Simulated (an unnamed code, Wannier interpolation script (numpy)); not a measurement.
**Strain and the Hall conductivities of TiAu**

How sensitive is the Hall response of TiAu to the lattice?

Method: PBEsol, plane waves, spinors with spin–orbit coupling; Wannier interpolation on the unnamed code's states.

Most raw output is cut from this account.

## (1) The structure

Symmetry: Pm-3m, No. 221, cubic system. The conventional cell has a = 3.254 Å, b = 3.254 Å, c = 3.254 Å, α = 90.00°, β = 90.00°, γ = 90.00°. Ti has 8 Au at 2.82 Å nearest. Au has 8 Ti at 2.82 Å nearest. Farther neighbours are not listed.

Coordinates:

```cif
data_structure
_symmetry_space_group_name_H-M 'Pm-3m'
_symmetry_Int_Tables_number 221
_cell_length_a 3.2540
_cell_length_b 3.2540
_cell_length_c 3.2540
_cell_angle_alpha 90.000
_cell_angle_beta 90.000
_cell_angle_gamma 90.000
_cell_volume 34.46
loop_
_atom_site_label
_atom_site_type_symbol
_atom_site_symmetry_multiplicity
_atom_site_Wyckoff_symbol
_atom_site_fract_x
_atom_site_fract_y
_atom_site_fract_z
_atom_site_occupancy
Ti1 Ti 1 b 0.50000 0.50000 0.50000 1
Au1 Au 1 a 0.00000 0.00000 0.00000 1
```

The cell is taken from the Crystallography Open Database. 

## (2) The state with spin–orbit coupling, the unnamed code

Without spin–orbit coupling the anomalous Hall conductivity of a collinear magnet vanishes, so the run uses two-component states. It also sets the energy scale for the windows of the Wannier step. With the coupling on, the direction of the moments lowers the symmetry and decides which components may be finite. A path through the zone is solved too, as a test for the model.

Starting order: parallel moments, majority spin along (0.00, 0.00, 1.00).

input.yaml reads:

```yaml
crystal:
  lattice:
    - [3.254, 0.0, 0.0]
    - [0.0, 3.254, 0.0]
    - [0.0, 0.0, 3.254]
  atoms:
    - { symbol: Ti, position: [0.5, 0.5, 0.5], spin: 1.0, spin_axis: [0.0, 0.0, 1.0] }
    - { symbol: Au, position: [0.0, 0.0, 0.0] }
kpoints:
  mp_grid: { grid: [7, 7, 7] }
  band_path:
    path:
      - [0.0, 0.0, 0.0]
      - [0.0, 0.5, 0.0]
      - [0.5, 0.5, 0.0]
      - [0.0, 0.0, 0.0]
      - [0.5, 0.5, 0.5]
      - [0.0, 0.5, 0.0]
    npoints: 15
scf:
  occupations: { method: fermi_dirac, width: 0.05 }
  n_extra_bands: 23
  max_iter: 120
hamiltonian:
  xc: pbesol
  pseudopotentials: { kind: nc_fr }
magnetization:
  noncollinear: true
  spin_orbit: true
basis:
  ecutwfc: 910.0
output:
  write_bands: true
  eigenvalues: true
checkpoint:
  write: ck
```

On the command line:

```sh
> dft run input.yaml --threads 2 --pin off --max-ram 5120MiB --backend cpu --events-out ev --progress --plain --runs-dir out
```

It took 65 s on 2 threads of Arm Neoverse V2, shared host; peak memory 0.65 GiB; 2.1 min of CPU time.

Read from the output:

```
Fermi energy  : 17.26 eV
magnetization : 1.092 μB
```

The run ends ferromagnetic, in the typed pattern.

The cutoff lies under the one recommended for these potentials, to save time; total energies need not be converged at it.

## (3) Wannier functions

The dense sums are done on a tight-binding model made from this coarse mesh. The frozen window covers the Fermi energy, where the model has to be best; the outer window reaches high to give the trial orbitals states to project on.

Trial orbitals: Ti 4s, Ti 4p, Ti 3d, Au 6s, Au 6p and Au 5d (36 spinor functions). The windows are counted from the Fermi energy of the run before: outer to 37.3 eV above it, frozen to 3.0 eV.

input.yaml, the sections that differ from step 2:

```yaml
kpoints:
  mp_grid: { grid: [7, 7, 7] }
checkpoint:
  read: ck
  post_process_only: true
output:
  wannier:
    kmesh: [4, 4, 4]
    projections:
      - { species: Ti, l: s, shell: 4 }
      - { species: Ti, l: p, shell: 4 }
      - { species: Ti, l: d, shell: 3 }
      - { species: Au, l: s, shell: 6 }
      - { species: Au, l: p, shell: 6 }
      - { species: Au, l: d, shell: 5 }
    seedname: w
    disentanglement: { window: [8.28, 54.56], frozen_window: [8.28, 20.26] }
# crystal, scf, hamiltonian, magnetization, basis: as in step 2
```

It took 1.9 min on 2 threads; peak memory 0.96 GiB; 3.8 min of CPU time.

The run warns that some states missed the solver's threshold; the test on the path below shows whether that reached the model.

The run wrote the overlaps, projections and energies for the next step.

## (4) Sums over the zone

The Berry curvature peaks sharply where spin–orbit coupling splits states near the Fermi energy, so the sum is repeated on finer meshes, and a temperature smooths the occupation step.

A script picks the subspace from the projections, lowers the spread by a short descent, and takes spin and orbital operators from the orthonormalised projections. Pairs of states closer than 0.02 eV are damped in the spin and orbital sums (the key broadening serves the optics alone). Meshes are rounded to multiples of the Wannier mesh, and the results are averaged over the point group, which imposes its zeros and equalities. The tops of the windows are set anew from the energies on the Wannier mesh. The key l_leaves_out drops the listed p shells from the orbital operator. Vectors are given as (σ_yz, σ_zx, σ_xy). The axis is that of the majority spin, which the programs print as a positive magnetization (up less down electrons); the magnetic moment of electrons points against their spin, so papers that count along it give the other sign.

berry.in reads:

```
seed = w
model = projections
fermi_energy = 17.26105
temperature = 300
threads = 2
electrons = 15
moments = -0.000 0.000 0.702  -0.000 0.000 0.108
meshes = 16 16 16  36 36 36  56 56 56
reduce_mesh = true
outer_window = 8.28 53.50
frozen_window = 8.28 20.26
subspace_iterations = 15
spread_steps = 150
start = atomic
l_leaves_out = 2 5  # p shells of the metals
broadening = 0.05
plane = -0.0 -0.5 -0.5  0 1 0  0 0 1
plane_points = 61
node_window = 0.2
node_mesh = 14
tight_binding_limit = true
bands_file = bands.tsv
path = 0 0 0  0 0.5 0  0.5 0.5 0  0 0 0  0.5 0.5 0.5  0 0.5 0
check_window = 1.5
```

On the command line:

```sh
> python berry.py berry.in
```

Run time: 54 s. Hardware: 2 threads; peak memory 0.33 GiB.

Counting electrons on the dense mesh moves the Fermi energy by -28 meV from the typed one; the mesh and smearing of the self-consistent run and the miss of the model all enter. All sums of the script use the moved value.

The model follows the run's bands within 1.5 eV of the Fermi energy to 13 meV r.m.s. and 51 meV at worst, inside the 50 and 400 meV that were set as limits.

On the meshes from coarse to fine the Hall conductivity along the spin axis at 300 K reads -586, -808 and -622 S/cm. The last step changes it by about 30 %, so the sum is not converged.

On the meshes from coarse to fine the spin Hall component z:xy at 300 K reads 515, 576 and 538 (hbar/e) S/cm. The last step changes it by about 7 %.

T = 300 K, mesh [56, 56, 56]. The anomalous Hall conductivity, xy by shift of the Fermi energy, zero at the neutral filling:

```tsv
shift of the Fermi energy (eV)	anomalous Hall conductivity, xy (S/cm)
-1.50	316
-1.40	209
-1.35	167
-1.25	107
-1.20	83.3
-1.10	47.3
-1.00	28.3
-0.95	23.5
-0.85	45.8
-0.75	95.5
-0.70	160
-0.60	221
-0.55	268
-0.45	335
-0.35	404
-0.30	464
-0.20	424
-0.10	-667
-0.05	-750
0.00	-622
0.05	-460
0.10	-250
0.20	287
0.30	455
0.35	474
0.45	553
0.55	409
0.60	253
0.70	118
0.75	85.7
0.85	-35.2
0.95	48.9
1.00	75.4
1.10	431
1.20	319
1.25	373
1.35	130
1.40	-7.5
1.50	354
```

T = 300 K, mesh [56, 56, 56]. The spin Hall conductivity, z:xy by shift of the Fermi energy, zero at the neutral filling:

```tsv
shift of the Fermi energy (eV)	spin Hall conductivity, z:xy ((hbar/e) S/cm)
-1.50	247
-1.35	180
-1.20	161
-1.05	161
-0.95	157
-0.80	129
-0.65	54.2
-0.50	-7.2
-0.35	-31
-0.20	125
-0.05	552
0.00	538
0.05	498
0.20	197
0.35	55.7
0.50	71.7
0.65	23.9
0.80	7
0.95	-34.9
1.05	88.3
1.20	137
1.35	209
1.50	249
```

## (5) The state with spin–orbit coupling, the unnamed code

The cell is changed (axial strain +0.040, counted from the unstrained cell), and the chain is run anew.

Starting order: parallel moments, majority spin along (0.00, 0.00, 1.00).

The cell differs from the one that the last finished run ended in (a 3.254 → 3.191 Å, b 3.254 → 3.191 Å, c 3.254 → 3.384 Å).

input.yaml, the sections that differ from step 3:

```yaml
crystal:
  lattice:
    - [3.19080952, 0.0, 0.0]
    - [0.0, 3.19080952, 0.0]
    - [0.0, 0.0, 3.38416]
  atoms:
    - { symbol: Ti, position: [0.5, 0.5, 0.5], spin: 1.0, spin_axis: [0.0, 0.0, 1.0] }
    - { symbol: Au, position: [0.0, 0.0, 0.0] }
kpoints:
  mp_grid: { grid: [7, 7, 6] }
  band_path:
    path:
      - [0.0, 0.0, 0.0]
      - [0.0, 0.5, 0.0]
      - [0.5, 0.5, 0.0]
      - [0.0, 0.0, 0.0]
      - [0.0, 0.0, 0.5]
      - [0.0, 0.5, 0.5]
    npoints: 15
output:
  write_bands: true
  eigenvalues: true
checkpoint:
  write: ck
# scf, hamiltonian, magnetization, basis: as in step 3
```

On the command line:

```sh
> dft run input.yaml --threads 2 --pin off --max-ram 5120MiB --backend cpu --events-out ev --progress --plain --runs-dir out
```

Run time: 60 s. Hardware: 2 threads; peak memory 0.63 GiB; 2 min of CPU time.

Numbers from this step:

```yaml
fermi_energy: 17.22 eV
magnetization: 0.9615 μB
```

The run ends ferromagnetic, in the typed pattern.

## (6) Wannier functions

The Wannier step is made anew for this run.

Trial orbitals: Ti 4s, Ti 4p, Ti 3d, Au 6s, Au 6p and Au 5d (36 spinor functions). The windows are counted from the Fermi energy of the run before: outer to 37.3 eV above it, frozen to 3.0 eV.

input.yaml, the sections that differ from step 5:

```yaml
kpoints:
  mp_grid: { grid: [7, 7, 6] }
checkpoint:
  read: ck
  post_process_only: true
output:
  wannier:
    kmesh: [4, 4, 4]
    projections:
      - { species: Ti, l: s, shell: 4 }
      - { species: Ti, l: p, shell: 4 }
      - { species: Ti, l: d, shell: 3 }
      - { species: Au, l: s, shell: 6 }
      - { species: Au, l: p, shell: 6 }
      - { species: Au, l: d, shell: 5 }
    seedname: w
    disentanglement: { window: [8.29, 54.52], frozen_window: [8.29, 20.22] }
# crystal, scf, hamiltonian, magnetization, basis: as in step 5
```

It took 1.8 min on 2 threads; peak memory 0.95 GiB.

The run warns that some states missed the solver's threshold; the test on the path below shows whether that reached the model.

The run wrote the overlaps, projections and energies for the next step.

## (7) Sums over the zone

The script again builds its own model from the overlaps and sums it.

berry.in reads:

```
seed = w
model = projections
fermi_energy = 17.22135
temperature = 300
threads = 2
electrons = 15
moments = 0.000 0.000 0.635  0.000 0.000 0.083
meshes = 16 16 16  36 36 36  56 56 56
reduce_mesh = true
outer_window = 8.29 53.95
frozen_window = 8.29 20.22
subspace_iterations = 15
spread_steps = 150
start = atomic
l_leaves_out = 2 5  # p shells of the metals
broadening = 0.2
plane = -0.5 -0.5 -0.0  1 0 0  0 1 0
plane_points = 61
node_window = 0.2
node_mesh = 14
tight_binding_limit = true
bands_file = bands.tsv
path = 0 0 0  0 0.5 0  0.5 0.5 0  0 0 0  0 0 0.5  0 0.5 0.5
check_window = 1.5
```

On the command line:

```sh
> python berry.py berry.in
```

Wall time 56 s (2 threads); peak memory 0.32 GiB; 94 s of CPU time.

The model follows the run's bands within 1.5 eV of the Fermi energy to 13 meV r.m.s. and 66 meV at worst, inside the 50 and 400 meV that were set as limits.

On the meshes from coarse to fine the Hall conductivity along the spin axis at 300 K reads -464, -533 and -529 S/cm. The last step changes it by under 1 %.

On the meshes from coarse to fine the spin Hall component z:xy at 300 K reads 352, 354 and 370 (hbar/e) S/cm. The last step changes it by about 4 %.

## (8) The other members

The remaining members follow the same steps, on meshes that follow the cell. Their meshes and the values on the three meshes of the zone sum are listed; a run whose values don't stand shows the reason.

```tsv
run	SCF mesh	Wannier mesh	finest sum	net moment (μB)	Hall value where the run is magnetic, else spin Hall, on the three meshes
volume strain -0.030	7×7×7	4×4×4	56×56×56	1.04	-639, -858, -681
axial strain +0.080	7×7×6	5×5×4	50×50×40	0.92	-304, -547, -554
axial strain -0.020	6×6×7	4×4×4	56×56×56	0.81	-543, -618, -560
```

## (9) Trends

```tsv
run	Hall conductivity along the spin axis (S/cm)	spin Hall conductivity ((hbar/e) S/cm)	miss along the path near the Fermi energy, r.m.s. (eV)	core-minutes
unstrained	-622	538	0.0126	7.8
axial strain +0.040	-529	370	0.0133	7.5
volume strain -0.030	-681	590	0.0135	9.3
axial strain +0.080	-554	385	0.0158	11
axial strain -0.020	-560	622	0.00897	7.6
```

The runs together. The anomalous Hall conductivity by shift of the Fermi energy, zero at the neutral filling:

```tsv
shift of the Fermi energy (eV)	unstrained (S/cm)	axial strain +0.040 (S/cm)	volume strain -0.030 (S/cm)	axial strain +0.080 (S/cm)	axial strain -0.020 (S/cm)
-1.50	316	655	234	590	159
-1.40	209	400	145	565	101
-1.25	107	111	72.7	309	72.4
-1.15	63	39.5	40.5	104	66.8
-1.00	28.3	-12.5	13.5	-19.2	65.6
-0.90	25.3	-23.6	12	-61	59.2
-0.80	70.9	-7.3	58.8	-2.2	63.9
-0.65	219	102	193	82.8	5.6
-0.55	268	175	237	201	40.7
-0.40	356	291	372	217	126
-0.30	464	437	526	477	190
-0.20	424	508	477	312	300
-0.05	-750	-370	-840	-540	-600
0.00	-622	-529	-681	-554	-560
0.05	-460	-463	-503	-573	-377
0.20	287	-308	118	-454	239
0.30	455	-77.6	308	-397	497
0.40	493	-10.5	515	-19.2	647
0.55	409	82.2	458	51.5	553
0.65	150	-131	158	347	84.3
0.80	47.1	153	49.2	304	-78.1
0.90	1.8	186	8.3	-2.9	-29.3
1.00	75.4	403	158	84.5	52
1.15	345	412	402	348	144
1.25	373	268	431	-31.8	124
1.40	-7.5	143	371	-92.3	387
1.50	354	-12.3	270	63.8	3.6
```

## (10) What came out

| Item | Value |
| --- | --- |
| Hall conductivity along the spin axis, unstrained | -622 S/cm, in doubt |
| Hall conductivity along the spin axis, axial strain +0.040 | -529 S/cm |
| Hall conductivity along the spin axis, volume strain -0.030 | -681 S/cm, in doubt |
| Hall conductivity along the spin axis, axial strain +0.080 | -554 S/cm |
| Hall conductivity along the spin axis, axial strain -0.020 | -560 S/cm, in doubt |

The Hall conductivity along the spin axis spans -681 to -529, but some of these values are in doubt, so no trend is shown. Atoms moved with the cell and were not relaxed. In doubt for unstrained: the Hall value (not converged in the mesh). In doubt for volume strain -0.030: the Hall value (not converged in the mesh). In doubt for axial strain -0.020: the Hall value (not converged in the mesh). The net moments of the self-consistent runs, an atom, are 0.55 μB (unstrained), 0.48 μB (axial strain +0.040), 0.52 μB (volume strain -0.030), 0.46 μB (axial strain +0.080) and 0.40 μB (axial strain -0.020). The last mesh step of the sums reaches 186 S/cm, and differences under that aren't resolved. The key l_leaves_out is set in some of the runs alone, so the orbital Hall values in their logs rest on different operators. Some of the Wannier steps also ran the program's own minimisation, which adds to their cost and isn't used in the sums. Axial strain changes the main axis by the stated share at fixed volume. Only the intrinsic part is computed; wherever there are carriers, scattering adds side-jump and skew parts of either sign. The typed magnetic state was kept; it was not shown to be the lowest, and a real sample may order otherwise.

[Logs and program files are shortened in this print: banners, set-up blocks, solver, clock and traceback lines can be left out without a mark of their own.]

[Logs are printed without paths, hosts, clocks, repeated set-up lines and the standing remarks that a program may print on its own settings, such as how far it seeks lower states.]

[Hosts, paths, dates, database ids (printed as entryN), source tags and the programs' standing remarks are cut or masked in the printed files.]

[Where a cell is said to come from a database of computed structures, the database is the Materials Project.]

[Lattice constants of own cells that a recipe calls measured were typed without a cited source.]
